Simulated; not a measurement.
# Ga_i (4-fold void) (+2) in a 54-atom cell of GaN (F-43m), part 2 of 2

Wanted: the geometry of Ga_i (4-fold void) at charge +2 in GaN (F-43m), and the states that it brings. We take a cell of 54 host atoms with 1 Ga put in.

Plane-wave PAW DFT, r2SCAN and PBEsol; relaxation and single points of a defect supercell at fixed charge in a uniform background.

So far: The structure; Relaxation, r2SCAN.

## Step 3: Single point on the relaxed structure

Level of this step: plane-wave PAW DFT, r2SCAN; single point of a charged defect supercell on the structure relaxed with r2SCAN; PAW set soft_1.

This run also reports how far each state near the gap is spread, and the spin density at the nuclei.

The input, qp2_M1.point/input.yaml:

```yaml
crystal:
  checkpoint: "../qp2_M1.relax.run"
  host: checkpoint
total_charge: 2
basis:
  ecutwfc: 500
  xc_grid: 2
hamiltonian:
  xc: r2scan
  pseudopotentials: { kind: paw, paw: { folder: soft_1 } }
kpoints:
  mp_grid: { grid: [2, 2, 2], shift: [0.5, 0.5, 0.5] }
magnetization:
  spin_polarized: true
  initial_magnetization: 1
  spin_locking: { lock_magnetization: hard }
scf:
  occupations: { method: fixed }
  max_iter: 80
output:
  forces: true
  eigenvalues: true
  charged_corrections:
    epsilon: 6.0
    static_epsilon: 10.56
    defect_position: [0.166667, 0.833333, 0.833333]
  eigenstates: { localisation: true }
  populations: true
  efg: {}
checkpoint:
  read: "../qp2_M1.relax.run"
  write: "../qp2_M1.point.run"
  compress: false
  write_wavefunctions: false
  write_every: 100000
```

Command:

```sh
$ dft run input.yaml --threads 4 --pin off --max-ram 15073MiB --backend cpu --events-out ev --progress --plain --runs-dir out
```

Numbers of over 12 decimals in the logs are rounded to 6 here.

Log:

```text
[...]
crystal.checkpoint: the structure is that of <dir>, a `relax` run, at its step 5: its result, under r2scan at a charge of 2 e; 55 atoms read, 0 with a starting moment; crystal.structure_sha256 for this input is
[...]
Crystal: 55 atoms, lattice volume = 614.353 Å³
Basis set: ecut = 500 eV, 15593 PW (Γ), exchange–correlation on 144×144×144 points (8 copies of the dense FFT grid, shifted against one another)
Bands: 304, of which v1, the nominal top of the filled ones, is band 249 counted from 1 (248 counted from 0)
Symmetry: 1 space group operations
[...]
k-points: 4 of 8 (time reversal used)
[...]
Stability of the state it starts from, as read at its close in the collinear treatment: not read, because the mixer in use, unlike msr1, does not test its closes by its own steps (another_mixer); its run was given moments
Starting moments: Σ|m| = 1 μB on 55 of 55 sites; this step starts from the density that it was given
[...]
SCF iter   1: F=—  HF=-116568.381196 eV  |F-HF|=—  |Δ(HF+E_count)|=         —  Δρ=9.35e-7 (↑8.88e-7 ↓9.35e-7)  dr2=1.35e-8  dr2_τ=3.83e-11  dr2_m=1.23e-11  M=1.000 μB ∫|m|=1.106 μB  β_m=1.20  ethr=8.62e-12  ⟨swp⟩=3.0  Hψ=5990  notcnv=0
[...]
SCF iter   2: F=-116568.381196 eV  HF=-116568.381196 eV  |F-HF|=1.21e-9  |Δ(HF+E_count)|=   1.99e-9  Δρ=7.02e-7 (↑7.02e-7 ↓6.94e-7)  dr2=8.44e-9  dr2_τ=2.35e-11  dr2_m=5.63e-13  M=1.000 μB ∫|m|=1.106 μB  ethr=2.72e-12  ⟨swp⟩=2.0  Hψ=4423  notcnv=0
SCF 1 converged in 2 iterations: F = -116568.381196 eV  dr2 = 8.44e-9
[...]
this state was not tested for a lower state beside it, because the mixer in use, unlike msr1, does not test its closes by its own steps (another_mixer; see scf.mixing.algorithm and scf.lower_state_search)
SCF converged after 2 iterations
Magnetization: 1.0000 μB (249.0000 up, 248.0000 down)
Absolute magnetization: 1.0649 μB (∫|ρ↑−ρ↓|, with the PAW one-centre terms)
[...]
Per-site moments (μB) at R_I (Å): [(0.0020868, 0.772145), (0.013702, 0.772145), (0.000970252, 0.798703), [... 52 left out ...]
Free energy (F): -116568.381196 eV
[...]
Internal energy: -116568.381196 eV  (E = F + TS)
E sigma→0 (E₀):  -116568.381196 eV
Fermi energy:    12.833960 (↑ 13.225512, ↓ 9.725551) eV
[...]
--- Forces (eV/Å), atoms counted from 1 ---
  atom   1  Ga    -0.00118672     0.00762396    -0.00472926
  atom   2  N      0.00300170    -0.00144157    -0.00090883
  [... 2 atoms left out ...]
  atom   5  Ga    -0.00940225     0.00469595    -0.00060412
  atom   6  N     -0.00724688     0.01478146    -0.00117161
  [... 6 atoms left out ...]
  atom  13  Ga    -0.00057755     0.00026775     0.00985691
  atom  14  N      0.00472062    -0.00085516     0.00250821
  [... 3 atoms left out ...]
  atom  18  N      0.00006904    -0.00061832     0.00124335
  [... 12 atoms left out ...]
  atom  31  Ga     0.00407659    -0.00238156     0.00011909
  [... 3 atoms left out ...]
  atom  35  Ga     0.00220686    -0.00694161     0.00019849
  atom  36  N      0.01096708    -0.00924091    -0.00179548
  [... 18 atoms left out ...]
  atom  55  Ga    -0.00579514    -0.00368155    -0.00607985
  max |Σ_I F_I| component: 7.33e-4 eV/Å
--- PAW observables at the nuclei: V_zz in 10²¹ V/m², potentials from the cell's mean, atoms counted from 1 ---
  atom   1  Ga V_zz =   -12.438088   η = 0.6789   by run symmetry: allowed
            electrostatic potential = -4135.241298 V   contact ρ = 191349.698246 e/Å³   contact ρ_s (e/Å³): all electrons +0.814118, valence +0.803519
  [... 6 lines on atoms farther from the defect left out ...]
  atom   5  Ga V_zz =   -12.496303   η = 0.6802   by run symmetry: allowed
[...]
atom   6  N  V_zz =    +1.728806   η = 0.0323   by run symmetry: allowed
[...]
atom  13  Ga V_zz =   -12.476049   η = 0.6812   by run symmetry: allowed
[...]
atom  14  N  V_zz =    +1.726903   η = 0.0295   by run symmetry: allowed
[...]
atom  18  N  V_zz =    +1.911118   η = 0.0041   by run symmetry: allowed
[...]
atom  31  Ga V_zz =   -12.422674   η = 0.6788   by run symmetry: allowed
[...]
atom  35  Ga V_zz =   -12.486368   η = 0.6813   by run symmetry: allowed
[...]
atom  36  N  V_zz =    +1.728137   η = 0.0306   by run symmetry: allowed
[...]
atom  55  Ga V_zz =    +0.142868   η = 0.3760   by run symmetry: allowed
[...]
--- Charged-cell corrections in eV (Makov–Payne, q = +2.000 e, ε = 6.000 of the electrons, 10.560 with the ions) ---
[...]
E_corr1          = +1.630788  (monopole, q²α_M/2εL)
  F Makov-Payne    = n/a  (the rows are of the electrons' constant alone; dft place-levels tells what screens the charge)
[...]
--- Band table (eV; the first three rows and the last of 8) ---
[...]
[... further k-points left out ...]
--- Löwdin populations: 55 sites ---
  site symbol       q [e]    m [muB]
     0     Ga     12.1345     0.0131
     1      N      5.7905     0.0161
  [... 2 atoms left out ...]
     4     Ga     12.1342     0.0132
     5      N      5.7820     0.0616
  [... 6 atoms left out ...]
    12     Ga     12.1340     0.0131
    13      N      5.7822     0.0606
  [... 3 atoms left out ...]
    17      N      5.7825     0.0655
  [... 12 atoms left out ...]
    30     Ga     12.1344     0.0131
  [... 3 atoms left out ...]
    34     Ga     12.1342     0.0132
    35      N      5.7821     0.0614
  [... 18 atoms left out ...]
    54     Ga     12.2185     0.0610
  spilling = 0.001709 (of n_electrons = 497.000000)
```

It took 96 s on 4 threads of Arm Neoverse V2, shared host; peak memory 4.8 GiB; 5.9 min of CPU time.

States next to the filling edge at the first k-point, on the run's own zero (eigenstates.tsv). The participation number counts the atoms that a state is spread over, of 55; bands count from 0.

```csv
spin,band,energy (eV),occupation,participation,largest share on,share
down,242,9.030,1.00,23.7,N46,0.11
down,243,9.036,1.00,29.6,N16,0.05
down,244,9.257,1.00,35.3,N46,0.05
down,245,9.258,1.00,35.2,N46,0.05
down,246,9.725,1.00,31.7,N44,0.06
down,247,9.726,1.00,31.7,N40,0.06
down,248,12.442,0.00,47.5,Ga55,0.04
down,249,13.868,0.00,29.3,Ga55,0.10
down,250,14.150,0.00,40.2,Ga31,0.05
down,251,14.153,0.00,40.3,Ga23,0.05
down,252,14.190,0.00,29.8,N18,0.10
up,243,9.006,1.00,29.2,N16,0.05
up,244,9.224,1.00,34.9,N46,0.05
up,245,9.225,1.00,34.9,N46,0.05
up,246,9.693,1.00,31.1,N44,0.06
up,247,9.693,1.00,31.1,N40,0.06
up,248,12.320,1.00,43.6,Ga55,0.05
up,249,13.745,0.00,29.8,Ga55,0.11
up,250,14.053,0.00,37.7,Ga55,0.06
up,251,14.056,0.00,37.8,Ga55,0.06
up,252,14.068,0.00,28.3,N18,0.10
up,253,14.513,0.00,45.7,Ga17,0.06
```

Löwdin populations of the atoms near the centre, and their excess over far atoms of the same element, which can also hold differences between inequivalent host sites (the log counts sites from 0):

```csv
atom,distance from the centre (Å),electrons,excess
Ga55,0.00,12.219,0.079
N14,1.93,5.782,-0.006
N18,1.93,5.783,-0.005
N6,1.93,5.782,-0.006
N36,1.93,5.782,-0.006
Ga13,2.47,12.134,-0.005
Ga5,2.47,12.134,-0.005
Ga35,2.48,12.134,-0.005
```

The largest moments in the atoms' spheres: N18 0.05, N6 0.05, N36 0.05, N14 0.05, Ga55 0.02, N12 0.02 μB.

Contact couplings A = (2/3) μ0 ge μB gN μN ρs / (2S h), for each element's most abundant magnetic isotope:

```csv
atom,isotope,distance from the centre (Å),contact spin density (e/Å³),A (MHz)
Ga55,69Ga,0.00,6.07,968.3
Ga17,69Ga,3.94,2.32,370.4
Ga11,69Ga,3.94,2.02,322.3
Ga53,69Ga,3.94,2.02,322.0
Ga15,69Ga,3.93,2.01,320.4
Ga5,69Ga,2.47,0.901,143.6
Ga35,69Ga,2.48,0.901,143.6
Ga13,69Ga,2.47,0.893,142.3
Ga23,69Ga,2.48,0.824,131.3
Ga1,69Ga,2.48,0.814,129.8
```

## Step 4: Levels and charges at this geometry, PBEsol

PBEsol on the same structure is run to see how far the result rests on the functional, though not on the errors that semilocal functionals share. This run also reports how far each state near the gap is spread, and the spin density at the nuclei.

The input, qp2_M1.pbesol/input.yaml:

```yaml
crystal:
  checkpoint: "../qp2_M1.relax.run"
  host: checkpoint
total_charge: 2
basis:
  ecutwfc: 420
  xc_grid: 2
hamiltonian:
  xc: pbesol
  pseudopotentials: { kind: paw, paw: { folder: soft_1 }, xc_functional: pbe }
kpoints:
  mp_grid: { grid: [2, 2, 2], shift: [0.5, 0.5, 0.5] }
magnetization:
  spin_polarized: true
  initial_magnetization: 1
  spin_locking: { lock_magnetization: hard }
scf:
  occupations: { method: fermi_dirac, width: 0.01 }
  max_iter: 80
output:
  forces: true
  eigenvalues: true
  charged_corrections:
    epsilon: 6.0
    static_epsilon: 10.56
    defect_position: [0.166667, 0.833333, 0.833333]
  eigenstates: { localisation: true }
  populations: true
  efg: {}
checkpoint:
  write: "../qp2_M1.pbesol.run"
  compress: false
  write_wavefunctions: false
  write_every: 100000
```

Log:

```text
[...]
Crystal: 55 atoms, lattice volume = 614.353 Å³
Basis set: ecut = 420 eV, 12039 PW (Γ), exchange–correlation on 128×128×128 points (8 copies of the dense FFT grid, shifted against one another)
Bands: 304, of which v1, the nominal top of the filled ones, is band 249 counted from 1 (248 counted from 0)
Symmetry: 1 space group operations
[...]
k-points: 4 of 8 (time reversal used)
[...]
Starting moments: Σ|m| = 1 μB on 55 of 55 sites
[...]
SCF iter   1: F=—  HF=-115095.588639 eV  |F-HF|=—  |Δ(HF+E_count)|=         —  Δρ=5.90e-2 (↑5.65e-2 ↓5.90e-2)  dr2=6.31e1  dr2_m=4.03e-2  M=1.000 μB ∫|m|=1.034 μB  β_m=0.30  ethr=3.10e-3  ⟨swp⟩=5.2  Hψ=7804  notcnv=0  defer=30
[...]
atom  55  Ga V_zz =    +0.178275   η = 0.2830   by run symmetry: allowed
[...]
E_corr1          = +1.630788  (monopole, q²α_M/2εL)
[...]
--- Band table (eV; the first three rows and the last of 8) ---
[...]
[... further k-points left out ...]
--- Löwdin populations: 55 sites ---
  site symbol       q [e]    m [muB]
     0     Ga     12.2044     0.0148
     1      N      5.7178     0.0156
  [... 2 atoms left out ...]
     4     Ga     12.2037     0.0145
     5      N      5.7107     0.0590
  [... 6 atoms left out ...]
    12     Ga     12.2035     0.0144
    13      N      5.7109     0.0582
  [... 3 atoms left out ...]
    17      N      5.7110     0.0617
  [... 12 atoms left out ...]
    30     Ga     12.2043     0.0147
  [... 3 atoms left out ...]
    34     Ga     12.2036     0.0145
    35      N      5.7108     0.0589
  [... 18 atoms left out ...]
    54     Ga     12.2735     0.0590
  spilling = 0.001522 (of n_electrons = 497.000000)
[key lines of the parts left out:]
SCF converged after 11 iterations
Magnetization: 1.0000 μB (249.0000 up, 248.0000 down)
Free energy (F): -115076.304841 eV
Fermi energy:    12.533191 (↑ 13.091264, ↓ 10.997003) eV
```

Run time: 2.1 min. Hardware: 4 threads; peak memory 3.8 GiB.

Under PBEsol at a 2×2×2 shifted mesh the largest force component on this structure is 0.04 eV/Å.

The largest moments in the atoms' spheres: N18 0.05, N6 0.04, N36 0.04, N14 0.04, Ga55 0.02, N12 0.02 μB.

Isotropic hyperfine couplings from the contact spin densities (Fermi contact term with core polarisation, no dipolar part), the largest:

```csv
atom,isotope,distance from the centre (Å),contact spin density (e/Å³),A (MHz)
Ga55,69Ga,0.00,5.20,828.4
Ga17,69Ga,3.94,2.05,326.9
Ga11,69Ga,3.94,1.81,289.2
Ga53,69Ga,3.94,1.81,289.1
Ga15,69Ga,3.93,1.81,287.9
```

From the caveats of place-levels on the r2SCAN run of this state at a 2×2×2 shifted mesh, each cut to its opening words:

- charge +2 (1 μB): it parts from the run at its places by a charge that spreads by about 2.3 Å along one vector (1.3 Å or more is wide), by its potential at epsilon 6, taken for [...]
- charge +2 (1 μB): a band-filling correction moves a carrier to the host's band edge, which changes its energy by -0.006 eV
- charge +2 (1 μB): its alignment with the host at atomic sites is doubtful: the mean over the far sites moves by -0.0722 eV from their farther parts to their nearer, more than [...]
- charge +2 (1 μB): flagged: stability check not made

## Step 5: Outcome

```
charge                                                                 : +2
total moment                                                           : 1.00 μB, locked in the input
energy gained in the first finished relaxation of this state as set up : 4.63 eV, from the start as set up
largest displacement from the places given at the start (r2SCAN)       : 0.23 Å
neighbours of Ga55 (r2SCAN)                                            : N 1.93, N 1.93, N 1.93, N 1.93, Ga 2.47, Ga 2.47, Ga 2.48, Ga 2.48, Ga 2.48, Ga 2.48 Å
states at the filling edge (r2SCAN, 2×2×2 shifted mesh)                : highest filled above lowest empty
states at the filling edge (PBEsol, 2×2×2 shifted mesh)                : highest filled above lowest empty
```

In words: At charge +2 the cell relaxes by 4.63 eV from its start (a figure that depends in part on that start) in its first finished relaxation; after the last one (r2SCAN) atoms stand up to 0.23 Å from the places given at the start. place-levels (r2SCAN) holds charge +2 at 1 μB, and puts (+3/+2) at 2.22 eV (with band filling) (no change of the lowest state) and (+2/+1) at 2.22 eV (with band filling) (no change of the lowest state) above the valence top, with a gap of 2.17 eV. The energy fell by 4.631 eV from the randomly displaced start; against the sites as typed, Ga31 ends farthest off, by 0.23 Å, once the mean shift is taken out. Against a neutral run at the same places, place-levels reads the difference in charge as wide (2.32 Å where it is widest against the cell, wide from 1.35 Å); the carrier so read can be that of either run. Under r2SCAN at a 2×2×2 shifted mesh, the highest filled level lies above the lowest empty one, over k-points or spin channels, which fixed occupations don't describe. Under r2SCAN at a 2×2×2 shifted mesh, the place-levels run that reads this state adds a band-filling term of -0.01 eV, which it does where it finds carriers beyond a band edge of the host. Under r2SCAN the spin or a carrier reads as spread out; as far as it is, those hyperfine couplings shrink as the cell grows and aren't those of a centre alone. Under PBEsol at a 2×2×2 shifted mesh, the highest filled level lies above the lowest empty one, over k-points or spin channels, under a smearing of 0.01 eV. Under PBEsol at a 2×2×2 shifted mesh, the place-levels run that reads this state adds a band-filling term of -0.08 eV, which it does where it finds carriers beyond a band edge of the host. What this leaves open (r2SCAN results): r2SCAN makes the gap too small and tends to spread out bound carriers.

[Logs are printed without paths, hosts, clocks, repeated set-up lines and the standing remarks that a program may print on its own settings, such as how far it seeks lower states.]

[Hosts, paths, dates, database ids (printed as entryN), source tags and the programs' standing remarks are cut or masked in the printed files.]

[A defect's name tells the site on which it was built; relaxed atoms can leave that site.]

[For some hosts the program warned that the k-mesh of the response run may be too coarse for force constants and the static dielectric constant; such warnings are not shown here.]
